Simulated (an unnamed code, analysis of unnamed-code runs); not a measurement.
**Hf_Al (+1) in a 80-atom cell of Al2O3 (R-3c)**

How does the lattice of Al2O3 (R-3c) respond to Hf_Al at charge +1, and which states lie at the filling edge? The model is a cell of 80 host atoms with 1 Al taken out and 1 Hf put in.

Calculated with the unnamed code; plane-wave PAW DFT, PBE; relaxation and single points of a defect supercell at fixed charge in a uniform background.

## (1) Starting point

The cell holds 80 atoms: 31 Al, 1 Hf and 48 O. Its edges and angles: a = 10.361 Å, b = 10.361 Å, c = 10.361 Å, α = 55.3°, β = 55.3°, γ = 55.3°. It derives from Al2O3 (space group R-3c). Nearest the centre at fractional (0.426, 0.426, 0.426): Hf2 at 0.00 Å, O49 at 1.87 Å, O26 at 1.87 Å, O20 at 1.87 Å, O18 at 1.99 Å, O25 at 1.99 Å, O47 at 1.99 Å, Al1 at 2.68 Å. The cell carries charge +1.

Known beforehand: the electronic dielectric constant, (3.29, 3.29, 3.26), and the static one, (9.66, 9.66, 11.75), from a response run on this crystal (DFPT, PBEsol) at that run's own cell.

The cell's shortest repeat is 9.6 Å.

## (2) Geometry, PBE

Each atom starts 0.05 Å or so off its site in a random direction: a symmetric start keeps its symmetry, and would miss off-centre moves and Jahn–Teller distortions. Forces are taken at the zone centre alone. The cell holds 1 electron fewer than the neutral one, with a uniform background that keeps it neutral on the whole.

qp1.relax_smeared/input.yaml

```yaml
crystal:
  lattice:
    - [4.80788353, 2.77583285, 8.7484142]
    - [-4.80788353, 2.77583285, 8.7484142]
    - [0.0, -5.5516657, 8.7484142]
  atoms:
    - { symbol: Al, position: [0.32394385, 0.32394385, 0.32394385] }
    - { symbol: Hf, position: [0.42605615, 0.42605615, 0.42605615] }
    - { symbol: Al, position: [0.07394385, 0.07394385, 0.07394385] }
    - { symbol: Al, position: [0.17605615, 0.17605615, 0.17605615] }
    - { symbol: O, position: [0.22192543, 0.02807457, 0.375] }
    - { symbol: O, position: [0.47192543, 0.125, 0.27807457] }
    - { symbol: O, position: [0.02807457, 0.375, 0.22192543] }
    - { symbol: O, position: [0.375, 0.22192543, 0.02807457] }
    - { symbol: O, position: [0.125, 0.27807457, 0.47192543] }
    - { symbol: O, position: [0.27807457, 0.47192543, 0.125] }
    - { symbol: Al, position: [0.32394385, 0.32394385, 0.82394385] }
    - { symbol: Al, position: [0.42605615, 0.42605615, 0.92605615] }
    - { symbol: Al, position: [0.07394385, 0.07394385, 0.57394385] }
    - { symbol: Al, position: [0.17605615, 0.17605615, 0.67605615] }
    - { symbol: O, position: [0.22192543, 0.02807457, 0.875] }
    - { symbol: O, position: [0.47192543, 0.125, 0.77807457] }
    - { symbol: O, position: [0.02807457, 0.375, 0.72192543] }
    - { symbol: O, position: [0.375, 0.22192543, 0.52807457] }
    - { symbol: O, position: [0.125, 0.27807457, 0.97192543] }
    - { symbol: O, position: [0.27807457, 0.47192543, 0.625] }
    - { symbol: Al, position: [0.32394385, 0.82394385, 0.32394385] }
    - { symbol: Al, position: [0.42605615, 0.92605615, 0.42605615] }
    - { symbol: Al, position: [0.07394385, 0.57394385, 0.07394385] }
    - { symbol: Al, position: [0.17605615, 0.67605615, 0.17605615] }
    - { symbol: O, position: [0.22192543, 0.52807457, 0.375] }
    - { symbol: O, position: [0.47192543, 0.625, 0.27807457] }
    - { symbol: O, position: [0.02807457, 0.875, 0.22192543] }
    - { symbol: O, position: [0.375, 0.72192543, 0.02807457] }
    - { symbol: O, position: [0.125, 0.77807457, 0.47192543] }
    - { symbol: O, position: [0.27807457, 0.97192543, 0.125] }
    - { symbol: Al, position: [0.32394385, 0.82394385, 0.82394385] }
    - { symbol: Al, position: [0.42605615, 0.92605615, 0.92605615] }
    - { symbol: Al, position: [0.07394385, 0.57394385, 0.57394385] }
    - { symbol: Al, position: [0.17605615, 0.67605615, 0.67605615] }
    - { symbol: O, position: [0.22192543, 0.52807457, 0.875] }
    - { symbol: O, position: [0.47192543, 0.625, 0.77807457] }
    - { symbol: O, position: [0.02807457, 0.875, 0.72192543] }
    - { symbol: O, position: [0.375, 0.72192543, 0.52807457] }
    - { symbol: O, position: [0.125, 0.77807457, 0.97192543] }
    - { symbol: O, position: [0.27807457, 0.97192543, 0.625] }
    - { symbol: Al, position: [0.82394385, 0.32394385, 0.32394385] }
    - { symbol: Al, position: [0.92605615, 0.42605615, 0.42605615] }
    - { symbol: Al, position: [0.57394385, 0.07394385, 0.07394385] }
    - { symbol: Al, position: [0.67605615, 0.17605615, 0.17605615] }
    - { symbol: O, position: [0.72192543, 0.02807457, 0.375] }
    - { symbol: O, position: [0.97192543, 0.125, 0.27807457] }
    - { symbol: O, position: [0.52807457, 0.375, 0.22192543] }
    - { symbol: O, position: [0.875, 0.22192543, 0.02807457] }
    - { symbol: O, position: [0.625, 0.27807457, 0.47192543] }
    - { symbol: O, position: [0.77807457, 0.47192543, 0.125] }
    - { symbol: Al, position: [0.82394385, 0.32394385, 0.82394385] }
    - { symbol: Al, position: [0.92605615, 0.42605615, 0.92605615] }
    - { symbol: Al, position: [0.57394385, 0.07394385, 0.57394385] }
    - { symbol: Al, position: [0.67605615, 0.17605615, 0.67605615] }
    - { symbol: O, position: [0.72192543, 0.02807457, 0.875] }
    - { symbol: O, position: [0.97192543, 0.125, 0.77807457] }
    - { symbol: O, position: [0.52807457, 0.375, 0.72192543] }
    - { symbol: O, position: [0.875, 0.22192543, 0.52807457] }
    - { symbol: O, position: [0.625, 0.27807457, 0.97192543] }
    - { symbol: O, position: [0.77807457, 0.47192543, 0.625] }
    - { symbol: Al, position: [0.82394385, 0.82394385, 0.32394385] }
    - { symbol: Al, position: [0.92605615, 0.92605615, 0.42605615] }
    - { symbol: Al, position: [0.57394385, 0.57394385, 0.07394385] }
    - { symbol: Al, position: [0.67605615, 0.67605615, 0.17605615] }
    - { symbol: O, position: [0.72192543, 0.52807457, 0.375] }
    - { symbol: O, position: [0.97192543, 0.625, 0.27807457] }
    - { symbol: O, position: [0.52807457, 0.875, 0.22192543] }
    - { symbol: O, position: [0.875, 0.72192543, 0.02807457] }
    - { symbol: O, position: [0.625, 0.77807457, 0.47192543] }
    - { symbol: O, position: [0.77807457, 0.97192543, 0.125] }
    - { symbol: Al, position: [0.82394385, 0.82394385, 0.82394385] }
    - { symbol: Al, position: [0.92605615, 0.92605615, 0.92605615] }
    - { symbol: Al, position: [0.57394385, 0.57394385, 0.57394385] }
    - { symbol: Al, position: [0.67605615, 0.67605615, 0.67605615] }
    - { symbol: O, position: [0.72192543, 0.52807457, 0.875] }
    - { symbol: O, position: [0.97192543, 0.625, 0.77807457] }
    - { symbol: O, position: [0.52807457, 0.875, 0.72192543] }
    - { symbol: O, position: [0.875, 0.72192543, 0.52807457] }
    - { symbol: O, position: [0.625, 0.77807457, 0.97192543] }
    - { symbol: O, position: [0.77807457, 0.97192543, 0.625] }
  host:
    repeats: [2, 2, 2]
    atoms:
      - { symbol: Al, position: [0.64788771, 0.64788771, 0.64788771] }
      - { symbol: Al, position: [0.85211229, 0.85211229, 0.85211229] }
      # ... 8 more atoms of the perfect host
total_charge: 1
basis:
  ecutwfc: 420
  xc_grid: 2
hamiltonian:
  xc: pbe
  pseudopotentials: { kind: paw, paw: { folder: soft_1 } }
kpoints:
  mp_grid: { grid: [1, 1, 1] }
scf:
  occupations: { method: fermi_dirac, width: 0.01 }
  max_iter: 100
output:
  forces: true
  charged_corrections:
    epsilon: [3.29, 3.29, 3.26]
    static_epsilon: [9.66, 9.66, 11.75]
    defect_position: [0.426056, 0.426056, 0.426056]
relax:
  f_tol: 0.01
  max_steps: 80
  random_displacement: { amplitude: 0.05, seed: 2022 }
checkpoint:
  write: "../qp1.relax_smeared.run"
  compress: false
  write_wavefunctions: true
  write_every: 100000
```

On the command line:

```bash
$ dft run input.yaml --threads 4 --pin off --max-ram 7536MiB --backend cpu --events-out ev --progress --plain --runs-dir out
```

Numbers of over 12 decimals in the logs are rounded to 6 here.

Log:

```text
[... repeated set-up lines and file paths are left out, and long positions are rounded to six places ...]
Engine: dft, aarch64-unknown-linux-gnu
Pseudopotentials: kind: paw
Pseudopotential: Al, paw, valence charge 3, recommended cutoff 420 eV (normal), soft_1/Al.paw
Pseudopotential: Hf, paw, valence charge 26, recommended cutoff 420 eV (normal), soft_1/Hf.paw
Pseudopotential: O, paw, valence charge 6, recommended cutoff 420 eV (normal), soft_1/O.paw
Functional definition: PBE
  parameter kappa = 0.804
  parameter beta = 0.066725
  exchange = pbe_x(kappa = kappa, mu = beta*pi^2/3)
  correlation = pbe_c(beta = beta)
Crystal: 80 atoms, lattice volume = 700.532 Å³
Basis set: ecut = 420 eV, 13721 PW (Γ), exchange–correlation on 144×144×144 points (8 copies of the dense FFT grid, shifted against one another)
Bands: 283, of which v1, the nominal top of the filled ones, is band 203 counted from 1 (202 counted from 0)
Symmetry: 1 space group operations
k-points: 1
Non-local potential: Al, projectors of the file, l = 0: 2, l = 1: 2, l = 2: 1
Non-local potential: Hf, projectors of the file, l = 0: 3, l = 1: 2, l = 2: 2, l = 3: 3
Non-local potential: O, projectors of the file, l = 0: 2, l = 1: 2, l = 2: 1
PAW form: soft (Blöchl's): semilocal exchange-correlation on the pseudo side does not see the compensation charge
PAW one-centre angular grid: Al, 110 points (default); XC on 64 Gauss nodes
PAW one-centre angular grid: Hf, 590 points (default); XC on 64 Gauss nodes
PAW one-centre angular grid: O, 110 points (default); XC on 64 Gauss nodes
Initial density: superposition of atomic densities (chi_scale 0.1, normalization cell, long waves kept (reshape's long-wave potential 0.75 eV rms))
Initial wavefunctions: pseudopotential atomic-orbital guess
Functional: x = pbe(κ = 0.804, μ = 0.219515), c = pbe(β = 0.066725)
SCF iter   1: F=—  HF=-59820.147455 eV  |F-HF|=—  |Δ(HF+E_count)|=         —  Δρ=1.66e-1  dr2=4.92e2  ethr=3.10e-3  ⟨swp⟩=6.0  Hψ=1263  notcnv=0  defer=50
preconditioner: auto → Resta (q_TF=auto, 2.491 Å⁻¹)  ε∞=3.5  [insulator: Δε(μ)=0.092 eV  Ē_g=17.395 eV  σ=0.010 eV  W_gap=0.98  n_scr=174 (ndim 8)  ℏωp=27.5 eV  f_vac=0.000  D(μ)=4.94/eV (n_scr^D=14)  ε∞_Penn≈3.5]
SCF iter   2: F=—  HF=-59757.375124 eV  |F-HF|=—  |Δ(HF+E_count)|=    6.28e1  Δρ=5.85e-2  dr2=2.41e1  ethr=3.10e-3  ⟨swp⟩=4.0  Hψ=756  notcnv=0  defer=71
SCF iter   3: F=—  HF=-59749.308061 eV  |F-HF|=—  |Δ(HF+E_count)|=    8.07e0  Δρ=3.22e-2  dr2=5.34e0  ethr=3.10e-3  ⟨swp⟩=5.0  Hψ=554  notcnv=0  defer=76
SCF iter   4: F=—  HF=-59748.169260 eV  |F-HF|=—  |Δ(HF+E_count)|=    1.14e0  Δρ=1.66e-2  dr2=1.38e0  ethr=1.32e-3  ⟨swp⟩=2.0  Hψ=533  notcnv=0  defer=76
SCF iter   5: F=—  HF=-59748.133185 eV  |F-HF|=—  |Δ(HF+E_count)|=   3.61e-2  Δρ=6.09e-3  dr2=2.57e-1  ethr=3.41e-4  ⟨swp⟩=2.0  Hψ=533  notcnv=0  defer=76
SCF iter   6: F=—  HF=-59748.126833 eV  |F-HF|=—  |Δ(HF+E_count)|=   6.35e-3  Δρ=1.05e-3  dr2=8.08e-3  ethr=6.33e-5  ⟨swp⟩=2.0  Hψ=533  notcnv=0  defer=76
SCF iter   7: F=—  HF=-59748.129491 eV  |F-HF|=—  |Δ(HF+E_count)|=   2.66e-3  Δρ=2.31e-4  dr2=4.62e-4  ethr=1.99e-6  ⟨swp⟩=2.0  Hψ=414  notcnv=0  defer=76
SCF iter   8: F=—  HF=-59748.130502 eV  |F-HF|=—  |Δ(HF+E_count)|=   1.01e-3  Δρ=1.18e-4  dr2=6.79e-5  ethr=1.14e-7  ⟨swp⟩=2.0  Hψ=411  notcnv=0  defer=76
SCF iter   9: F=—  HF=-59748.130502 eV  |F-HF|=—  |Δ(HF+E_count)|=   7.32e-8  Δρ=2.68e-5  dr2=7.03e-6  ethr=1.67e-8  ⟨swp⟩=2.0  Hψ=365  notcnv=0  defer=76
SCF iter  10: F=-59748.130503 eV  HF=-59748.130504 eV  |F-HF|=5.28e-7  |Δ(HF+E_count)|=   1.62e-6  Δρ=7.42e-6  dr2=3.58e-7  ethr=6.16e-10  ⟨swp⟩=4.0  Hψ=894  notcnv=0
SCF 1 converged in 10 iterations: F = -59748.130503 eV  dr2 = 3.58e-7
  greatest PAW one-centre occupation: 0.999 electrons in one spin orbital (limit 2), on the Hf atom at site 1 (counted from 0), in its partial waves of l = 0
relax step   1: F+E_penalty+E_count = -59748.13050306 eV  Δ(F+E_penalty+E_count) = +0.000e0 eV  max|allowed force component| = 3.566e0 eV/Å  Δτ_max = 0.0000 Å  (10 SCF iters, dr2 threshold 2.50e-6 eV, accepted)
[... the SCF cycles and remarks between the steps are left out from here to the last step ...]
relax step   2: F+E_penalty+E_count = -59750.81272530 eV  Δ(F+E_penalty+E_count) = -2.682e0 eV  max|allowed force component| = 1.399e0 eV/Å  Δτ_max = 0.1176 Å  (7 SCF iters, dr2 threshold 1.00e-4 eV, accepted)
relax step   3: F+E_penalty+E_count = -59751.70295911 eV  Δ(F+E_penalty+E_count) = -8.902e-1 eV  max|allowed force component| = 1.556e-1 eV/Å  Δτ_max = 0.0761 Å  (6 SCF iters, dr2 threshold 1.00e-4 eV, accepted)
relax step   4: F+E_penalty+E_count = -59751.70852217 eV  Δ(F+E_penalty+E_count) = -5.563e-3 eV  max|allowed force component| = 3.139e-2 eV/Å  Δτ_max = 0.0164 Å  (6 SCF iters, dr2 threshold 1.51e-6 eV, accepted)
SCF iter   1: F=—  HF=-59751.708180 eV  |F-HF|=—  |Δ(HF+E_count)|=         —  Δρ=1.31e-4  dr2=1.47e-4  ethr=2.18e-6  ⟨swp⟩=6.0  Hψ=745  notcnv=0  defer=75
SCF iter   2: F=—  HF=-59751.708174 eV  |F-HF|=—  |Δ(HF+E_count)|=   6.12e-6  Δρ=5.87e-5  dr2=3.59e-5  ethr=3.62e-8  ⟨swp⟩=2.0  Hψ=531  notcnv=0  defer=74
SCF iter   3: F=—  HF=-59751.708710 eV  |F-HF|=—  |Δ(HF+E_count)|=   5.35e-4  Δρ=2.07e-5  dr2=2.94e-6  ethr=8.84e-9  ⟨swp⟩=2.0  Hψ=413  notcnv=0  defer=74
SCF iter   4: F=—  HF=-59751.708709 eV  |F-HF|=—  |Δ(HF+E_count)|=   2.71e-7  Δρ=1.40e-5  dr2=1.01e-6  ethr=7.25e-10  ⟨swp⟩=2.0  Hψ=409  notcnv=0  defer=74
SCF iter   5: F=-59751.708709 eV  HF=-59751.708709 eV  |F-HF|=5.75e-10  |Δ(HF+E_count)|=   2.32e-7  Δρ=2.56e-6  dr2=3.72e-8  ethr=2.46e-11  ⟨swp⟩=3.0  Hψ=911  notcnv=0
SCF 5 converged in 5 iterations: F = -59751.708709 eV  dr2 = 3.72e-8
relax step   5: F+E_penalty+E_count = -59751.70870903 eV  Δ(F+E_penalty+E_count) = -1.869e-4 eV  max|allowed force component| = 2.584e-3 eV/Å  Δτ_max = 0.0016 Å  (5 SCF iters, accepted)
NSCF: frozen V_eff on 1 k-points
the band table was solved once a step of the walk had ended and its energy, with any forces and stress, was formed, with the checks that follow a solve (1296 applications of the Hamiltonian). They found nothing against the state; [...]
SCF converged after 5 iterations
Free energy (F): -59751.708709 eV
Harris-Foulkes:  -59751.708709 eV  (|F-HF|=5.75e-10)
Internal energy: -59751.708709 eV  (E = F + TS)
E sigma→0 (E₀):  -59751.708709 eV
Fermi energy:    10.623385 eV
--- Per-component energies (eV) ---
  E_band       = 313.270777
  E_kinetic    = 9472.107125
  E_local      = -25668.809099  (includes V_loc(G=0)·N_el)
  E_nonlocal   = 2858.086274
  E_hartree    = 10796.672635
  E_xc         = -4948.589528
  E_vxc        = -5650.711977  (∫ρ·V_xc dr)
  E_paw        = -30091.063386  (= ΣΔE_a)
  E_vpaw       = -2290.783767  (= ΣTr[D̂ρ^β])
  E_aug_tail   = 0.038057  (compensation charges beyond the density's cutoff)
  E_ewald      = -22170.150787
  E_smearing   = -0.000000  (= −TS)
  E_closure    = -0.000000  (closes the sum)
  E_deformation_potential = 18.598634  (in the stress; not in F)
  Σ components = -59751.708709   (vs F -59751.708709, Δ=0.00e0)
--- Forces (eV/Å), atoms counted from 1 ---
  atom   1  Al    -0.00007929    -0.00012181     0.00054780
  atom   2  Hf    -0.00031054     0.00051332    -0.00219681
  [... 15 atoms left out ...]
  atom  18  O      0.00053581    -0.00053646     0.00141243
  [... 1 atom left out ...]
  atom  20  O      0.00003946     0.00023454    -0.00139510
  [... 4 atoms left out ...]
  atom  25  O     -0.00081198    -0.00007816     0.00171256
  atom  26  O      0.00049602    -0.00019086    -0.00178224
  [... 6 atoms left out ...]
  atom  33  Al    -0.00076400    -0.00070841    -0.00063036
  [... 13 atoms left out ...]
  atom  47  O      0.00041109     0.00090142     0.00159655
  [... 1 atom left out ...]
  atom  49  O     -0.00010957    -0.00030851    -0.00168010
  [... 13 atoms left out ...]
  atom  63  Al    -0.00044745     0.00102001    -0.00058194
  [... 17 atoms left out ...]
  max |Σ_I F_I| component: 3.53e-4 eV/Å
--- Charged-cell corrections in eV (Makov–Payne, q = +1.000 e, ε = [9.660, 9.660, 11.750]) ---
  F (periodic)     = -59751.708709  (uncorrected; the corrections below are reported, never added to it)
  E_corr1          = +0.227064  (monopole, q²α_M/2ε̄L, of the cell on which ε is isotropic)
  F Makov-Payne    = -59751.481645  (F + E_corr1; no measured alignment; for a localised charge, not one spread in a band: unchecked)
  no potential alignment in this run, which stands beside a crystal: run the host's input off dft write-host-input, and read the two finished runs by dft place-levels (neither reads a slab, a wire or a sheet, whose cell leaves a vacuum)
--- Band table (eV) ---
  k-point 0: bands = ["-52.3129", "-21.2861", "-21.2861", "-21.2264", [... 275 left out ...] "20.5291", "20.5291", "20.6534", "20.6534"]
--- Relaxed structure (5 steps of the walk, 5 accepted, 0 SCFs on fresh bases) ---
  F+E_penalty+E_count = -59751.70870903 eV   max|allowed force component| = 2.584e-3 eV/Å
  atoms:
    - { symbol: Al, position: [0.322205, 0.320461, 0.321885] }
    - { symbol: Hf, position: [0.430982, 0.429229, 0.430667] }
    [... 15 atoms left out ...]
    - { symbol: O, position: [0.379111, 0.211309, 0.529385] }
    [... 1 atom left out ...]
    - { symbol: O, position: [0.264793, 0.470645, 0.644029] }
    [... 4 atoms left out ...]
    - { symbol: O, position: [0.213055, 0.527953, 0.378794] }
    - { symbol: O, position: [0.472387, 0.642601, 0.264484] }
    [... 6 atoms left out ...]
    - { symbol: Al, position: [0.062103, 0.577077, 0.579779] }
    [... 13 atoms left out ...]
    - { symbol: O, position: [0.529697, 0.377366, 0.212741] }
    [... 1 atom left out ...]
    - { symbol: O, position: [0.644351, 0.263057, 0.472066] }
    [... 13 atoms left out ...]
    - { symbol: Al, position: [0.578820, 0.578352, 0.061789] }
    [... 17 atoms left out ...]
```

Wall time 27 s (4 threads of Arm Neoverse V1, shared host); peak memory 1 GiB; 100 s of CPU time.

The steps of the relaxation:

| step | energy less that of the first step (eV) | largest force component (eV/Å) |
| --- | --- | --- |
| 1 | 0.0000 | 3.5659 |
| 2 | -2.6822 | 1.3986 |
| 3 | -3.5725 | 0.1556 |
| 4 | -3.5780 | 0.0314 |
| 5 | -3.5782 | 0.0026 |

The atoms that moved most (Å, from the sites as typed, ahead of the random displacement, the mean shift of all atoms taken out):

```csv
atom,dx,dy,dz,length
O49,0.157,0.014,0.038,0.162
O20,-0.066,-0.143,0.038,0.162
O26,-0.091,0.129,0.038,0.162
Hf2,0.000,0.000,0.110,0.110
Al53,0.087,-0.043,-0.026,0.100
Al33,-0.080,-0.053,-0.026,0.100
Al63,-0.006,0.096,-0.026,0.100
O18,0.062,-0.022,-0.046,0.081
```

The largest force component ends at 0.0026 eV/Å, within the tolerance of 0.01 eV/Å. The energy fell by 3.58 eV, counted from the randomly displaced start.

Neighbours of Hf2 at the end:

```csv
atom,distance (Å)
O49,1.985
O20,1.985
O26,1.985
O18,2.135
O47,2.135
O25,2.135
Al1,2.855
Al53,2.940
Al63,2.940
Al33,2.940
```

[end of part 1 of 2]

[Logs are printed without paths, hosts, clocks, repeated set-up lines and the standing remarks that a program may print on its own settings, such as how far it seeks lower states.]

[Hosts, paths, dates, database ids (printed as entryN), source tags and the programs' standing remarks are cut or masked in the printed files.]

[A defect's name tells the site on which it was built; relaxed atoms can leave that site.]

[For some hosts the program warned that the k-mesh of the response run may be too coarse for force constants and the static dielectric constant; such warnings are not shown here.]
